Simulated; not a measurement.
# Dielectric function and optical constants of Bi2Te2PbS2 (Aleksite 7 layer), part 2 of 2

Wanted: where Bi2Te2PbS2 (Aleksite 7 layer) starts to absorb, how strongly, and its refractive index. The cell comes from an older database entry, whose edges can differ from later determinations, mostly by under a per cent.

DFT, PBE, plane-wave PAW, default files, scalar-relativistic, independent-particle optical response without local fields.

So far. Step 2 (Ground state and bands): There is a gap, 0.33 eV on the path, so no carriers' term is needed. The cell is left with a pressure of 1.0 GPa and forces up to 0.04 eV/Å, as it stands unrelaxed at this level.

**3. Spectrum**

The spectrum is a sum over vertical transitions between filled and empty bands at the fixed density, so many empty bands are needed.

This step: DFT, PBE, plane-wave PAW, default files, scalar-relativistic, independent-particle optical response without local fields.

input.yaml reads:

```yaml
crystal:
  lattice:
    - [2.13505, 1.2326716922, 13.4709566667]
    - [-2.13505, 1.2326716922, 13.4709566667]
    - [0.0, -2.4653433845, 13.4709566667]
  atoms:
    - { symbol: Bi, position: [0.41861, 0.41861, 0.41861] }
    - { symbol: Bi, position: [0.58139, 0.58139, 0.58139] }
    - { symbol: Pb, position: [0.0, 0.0, 0.0] }
    - { symbol: Te, position: [0.12934, 0.12934, 0.12934] }
    - { symbol: Te, position: [0.87066, 0.87066, 0.87066] }
    - { symbol: S, position: [0.70866, 0.70866, 0.70866] }
    - { symbol: S, position: [0.29134, 0.29134, 0.29134] }
kpoints:
  mp_grid: { grid: [6, 6, 6] }
scf:
  occupations: { method: fixed }
hamiltonian:
  xc: pbe
  pseudopotentials: { kind: paw }
output:
  optics:
    e_range: [0, 14]
    de: 0.05
    sigma: 0.1
    nscf_kmesh: { grid: [6, 6, 6] }
    bands: { spectra_wanted_up_to: 14 }
```

On the command line:

```
$ dft run input.yaml --threads 4 --pin off --max-ram 8192MiB --backend cpu --events-out ev --progress --plain --runs-dir out
```

Numbers of over 12 decimals in the logs are rounded to 6 here.

Log:

```text
[...]
Crystal: 7 atoms, lattice volume = 212.718 Å³
Basis set: ecut = 420 eV, 4143 PW (Γ), FFT grids on a1−a3, a2−a3, a3
Bands: 53, of which v1, the nominal top of the filled ones, is band 44 counted from 1 (43 counted from 0)
Symmetry: 12 space group operations
[...]
k-points: 32 of 216
[...]
SCF iter   1: F=—  HF=-52466.091469 eV  |F-HF|=—  |Δ(HF+E_count)|=         —  Δρ=1.10e-3  dr2=4.45e-3  ethr=1.77e-3  ⟨swp⟩=5.1  Hψ=5749  notcnv=0  defer=199
[...]
SCF iter  11: F=-52466.088893 eV  HF=-52466.088893 eV  |F-HF|=7.28e-12  |Δ(HF+E_count)|=  3.64e-11  Δρ=2.17e-8  dr2=1.64e-12  ethr=1.00e-12  ⟨swp⟩=11.3  Hψ=6918  notcnv=0
SCF 1 converged in 11 iterations: F = -52466.088893 eV  dr2 = 1.64e-12
[...]
NSCF: frozen V_eff on 32 k-points
[...]
output.optics: what the bands over the 109 summed would add to eps1, eps2 and the energy-loss function is held between a lower and an upper bound (8 Lanczos steps). eps1, eps2 and their loss function (loss_summed_bands) are given on every row as the summed bands alone make them. Along an axis, on a row where the two bounds hold the loss function to about 1 % of the greater of itself and 0.5 % of |1/eps|, its cell (loss_completed) is given, with the completed eps1 and eps2 that it is formed of (a cell that is left empty reads nan in the table and null in the record). The two bounds hold it so along every axis on all 281 rows up to 14.000 eV. [rest of the remark cut]
SCF converged after 11 iterations
Free energy (F): -52466.088893 eV
[...]
Internal energy: -52466.088893 eV  (E = F + TS)
E sigma→0 (E₀):  -52466.088893 eV
Fermi energy:    8.374087 eV
[...]
--- Band table (eV; the first three rows and the last of 32) ---
  k-point 0: bands = [... 40 lower, 7.4944, 7.4944, 7.5019, 7.9432, 9.1822, 9.6660, 9.9644, 9.9644, ... 5 higher]
  k-point 1: bands = [... 40 lower, 7.1198, 7.4144, 7.6020, 8.0319, 9.3700, 10.1105, 10.1721, 10.5539, ... 5 higher]
  k-point 2: bands = [... 40 lower, 6.9084, 7.0304, 7.1220, 7.5952, 9.8249, 10.2630, 10.5848, 10.9780, ... 5 higher]
  k-point 31: bands = [... 40 lower, 7.3217, 7.5533, 7.5533, 8.3741, 8.7089, 9.7510, 9.7510, 9.9062, ... 5 higher]
```

Run time: 3 min. Hardware: 4 threads of Arm Neoverse V2, shared host; peak memory 2.4 GiB.

Read-outs, printed or worked out from the files:

```
electronic dielectric constant ε∞, mean over x, y and z (by symmetry where fewer were run)                                                          : 21.76
absorption onset, first axis (α over 10⁴ cm⁻¹, or the direct gap if that lies higher)                                                               : 0.8661 eV
main peak of Im epsilon, first axis                                                                                                                 : 2.386 eV
photocurrent from vertical transitions in a film 500 nm thick on a perfect mirror (two passes), AM1.5G, no front reflection, all carriers collected : 55.66 mA/cm²
least direct gap on the mesh                                                                                                                        : 0.3348 eV
bands summed                                                                                                                                        : 109
spectra valid up to                                                                                                                                 : 19.60 eV
program's estimate of the k-sum error in Im epsilon                                                                                                 : 0.77 %
electrons in the f-sum                                                                                                                              : 53.98
```

Im ε against photon energy; read off at these points:

```csv
photon energy (eV),E ∥ x or y,E ∥ z
0.00,0,0
0.50,0.151,0.991
1.00,1.95,1.57
1.50,10.5,10.5
2.00,35.6,16.0
2.40,54.3,46.0
2.50,49.4,54.1
3.00,22.6,32.2
3.50,13.8,15.2
4.00,7.67,7.90
4.50,4.70,5.07
5.00,3.02,3.02
5.50,2.26,2.49
6.00,2.02,2.04
6.50,2.32,2.24
7.00,4.09,3.73
7.50,5.36,4.58
8.00,3.80,4.93
8.50,2.95,3.41
9.00,2.30,2.56
9.50,1.94,1.96
10.00,1.62,1.74
10.50,1.50,1.57
11.00,1.45,1.38
11.50,1.23,1.20
12.00,1.12,0.961
12.50,1.03,0.903
13.00,0.820,0.812
13.50,0.753,0.737
14.00,0.673,0.662
```

Table of Re ε by photon energy:

```csv
photon energy (eV),E ∥ x or y,E ∥ z
0.0,22.4,20.4
0.5,23.8,21.3
1.0,28.5,24.3
1.5,36.6,26.8
2.0,37.0,33.1
2.5,-5.16,21.5
3.0,-11.8,-10.6
3.5,-11.1,-14.1
4.0,-8.96,-9.83
4.5,-6.52,-6.49
5.0,-4.60,-4.62
5.5,-2.39,-2.51
6.0,-0.986,-1.26
6.5,0.264,0.492
7.0,1.46,1.12
7.5,-1.68,-0.671
8.0,-1.56,-1.20
8.5,-1.88,-2.21
9.0,-1.58,-1.92
9.5,-1.33,-1.55
10.0,-1.11,-1.21
10.5,-0.832,-1.12
11.0,-0.832,-1.01
11.5,-0.759,-0.893
12.0,-0.655,-0.739
12.5,-0.590,-0.544
13.0,-0.442,-0.401
13.5,-0.377,-0.397
14.0,-0.267,-0.270
```

The reflectivity at normal incidence by photon energy; read off at these points:

```csv
photon energy (eV),E ∥ x or y (%),E ∥ z (%)
0.00,42.4,40.7
0.50,43.6,41.5
1.00,46.9,44.0
1.50,52.4,47.7
2.00,59.5,52.4
2.50,68.6,64.8
2.70,69.6,67.5
3.00,67.0,67.3
3.35,67.8,71.6
3.50,67.4,71.3
4.00,68.6,70.5
4.50,67.7,66.4
5.00,65.8,65.8
5.50,52.4,52.0
6.00,34.3,38.5
6.50,18.8,16.5
7.00,22.1,21.4
7.50,40.4,33.3
7.65,42.1,31.2
8.00,38.7,37.2
8.50,42.9,44.9
8.60,43.1,44.8
9.00,41.8,44.8
9.50,40.2,43.5
10.00,38.8,39.6
10.50,34.3,39.5
11.00,34.7,39.3
11.50,35.2,38.9
12.00,34.0,38.9
12.50,33.4,34.1
13.00,32.2,31.0
13.50,31.3,32.4
14.00,28.6,29.0
```

The refractive index n and extinction k by photon energy:

```csv
photon energy (eV),"n, E ∥ x or y","k, E ∥ x or y","n, E ∥ z","k, E ∥ z"
0.0,4.74,0,4.52,0
0.5,4.88,0.0155,4.62,0.107
1.0,5.34,0.183,4.93,0.159
1.5,6.11,0.860,5.27,0.996
2.0,6.65,2.68,5.91,1.36
2.5,4.72,5.24,6.31,4.28
3.0,2.62,4.32,3.42,4.71
3.5,1.82,3.79,1.82,4.18
4.0,1.19,3.22,1.18,3.35
4.5,0.872,2.70,0.934,2.71
5.0,0.672,2.25,0.671,2.25
5.5,0.671,1.69,0.715,1.74
6.0,0.796,1.27,0.754,1.35
6.5,1.14,1.02,1.18,0.948
7.0,1.70,1.20,1.58,1.18
7.5,1.40,1.91,1.41,1.63
8.0,1.13,1.68,1.39,1.77
8.5,0.900,1.64,0.963,1.77
9.0,0.777,1.48,0.799,1.60
9.5,0.715,1.36,0.688,1.42
10.0,0.652,1.24,0.674,1.29
10.5,0.664,1.13,0.635,1.23
11.0,0.647,1.12,0.591,1.17
11.5,0.586,1.05,0.548,1.09
12.0,0.565,0.987,0.486,0.988
12.5,0.546,0.943,0.505,0.894
13.0,0.495,0.829,0.502,0.808
13.5,0.482,0.781,0.469,0.786
14.0,0.478,0.704,0.472,0.701
```

The loss function −Im 1/ε at q → 0 has structure finer than the step of the table below, so its rows give means over 0.5 eV, whole bins alone (the curve runs from 0 to 14 eV). Peaks (eV: height): E ∥ x or y 6.30: 0.449; E ∥ z 6.35: 0.523.

Loss function −Im 1/ε at q → 0 against energy loss; means over each step:

```csv
energy loss (eV),E ∥ x or y,E ∥ z
0.5,3.7e-4,0.00174
1.0,0.00263,0.00303
1.5,0.00745,0.0109
2.0,0.0138,0.0117
2.5,0.0206,0.0163
3.0,0.0341,0.0270
3.5,0.0433,0.0351
4.0,0.0553,0.0502
4.5,0.0731,0.0726
5.0,0.106,0.104
5.5,0.211,0.197
6.0,0.378,0.352
6.5,0.407,0.427
7.0,0.226,0.250
7.5,0.178,0.211
8.0,0.227,0.199
8.5,0.244,0.208
9.0,0.296,0.254
9.5,0.350,0.315
10.0,0.422,0.387
10.5,0.502,0.424
11.0,0.521,0.475
11.5,0.596,0.541
12.0,0.679,0.659
12.5,0.754,0.821
13.0,0.926,0.969
13.5,1.06,1.06
```

Optical constants at common wavelengths, from n + ik = √ε:

```csv
wavelength (nm),n xy,k xy,R (%) xy,1/α xy,n z,k z,R (%) z,1/α z
633,6.61,2.455,58.6,21 nm,5.85,1.239,51.7,41 nm
532,5.91,4.497,65.2,9.4 nm,6.81,2.701,60.1,16 nm
450,3.13,4.863,69.3,7.4 nm,4.37,5.017,67.6,7.1 nm
405,2.52,4.246,66.9,7.6 nm,3.25,4.734,67.9,6.8 nm
365,1.93,3.907,67.6,7.4 nm,2.02,4.388,71.6,6.6 nm
248,0.67,2.248,65.8,8.8 nm,0.67,2.252,65.8,8.8 nm
193,1.08,1.053,20.6,15 nm,1.05,0.957,18.0,16 nm
```

In reflection the computed colour is faintly blue: x = 0.298, y = 0.318, luminous reflectivity 62 %.

The f-sum over the summed bands holds 54.0 of the cell's 88 electrons outside the frozen cores, 54 of which lie in bands more than 12 eV below the Fermi level, whose transitions come at higher energies. Up to 14 eV the strength has a mean oscillator energy of 3.3 eV, well above the main peak, so higher transitions carry much of it.

**4. Summary of results**

```yaml
gap_on_the_path: 0.335 eV
least_direct_gap_on_the_path: 0.335 eV
electronic_dielectric_constant_eps_infinity_mean_over_x_y_and_z_by_symmetry_where_fewer_were_run_independent_particles: 21.8
absorption_onset_first_axis_alpha_over_1e4_cm_minus1_or_the_direct_gap_if_that_lies_higher: 0.866 eV
main_peak_of_im_epsilon_first_axis: 2.39 eV
photocurrent_from_vertical_transitions_in_a_film_500_nm_thick_on_a_perfect_mirror_two_passes_am1p5g_no_front_reflection_all_carriers_collected: 55.7 mA/cm²
```

What this shows: At this level (PBE, independent particles) Bi2Te2PbS2 has a mean ε∞ = 21.8 and n = 5.11 at 1550 nm (E ∥ x); absorption sets in near 0.9 eV, and Im ε peaks at 2.4 eV (E ∥ x). The gap on the path is direct, 0.33 eV. The absorption coefficient passes 10⁴ cm⁻¹ only at 0.87 eV, 0.53 eV above the least direct gap: the lowest transitions are weak or forbidden for this polarisation, or few states take part. Distinct maxima of Im ε, read by a parabola through the highest points, lie at 2.39 eV (54) and 7.35 eV (6.1) for E ∥ x or y. The static values by axis are 22.43 (xy), 20.43 (z). The f-sum over the summed bands holds 54.0 of the cell's 88 electrons outside the frozen cores, 54 of which lie in bands more than 12 eV below the Fermi level, whose transitions come at higher energies. Up to 14 eV the strength has a mean oscillator energy of 3.3 eV, well above the main peak, so higher transitions carry much of it. In reflection the computed colour is faintly blue: x = 0.298, y = 0.318, luminous reflectivity 62 %. Excitons and phonon-assisted transitions are missing, and so are local fields; PBE gaps are as a rule too small, which pulls the onset down and ε∞ up, while the missing spin-orbit coupling works the other way with such heavy atoms. In the base run ε includes the program's bounded estimate of what the bands above those summed add. Spin-orbit coupling is left out although heavy atoms are present. Besides steps told in other documents, this task had 1 step that ran out of time; those not told in a step above aren't shown.

[Logs are printed without paths, hosts, clocks, repeated set-up lines and the standing remarks that a program may print on its own settings, such as how far it seeks lower states.]

[Hosts, paths, dates, database ids (printed as entryN), source tags and the programs' standing remarks are cut or masked in the printed files.]
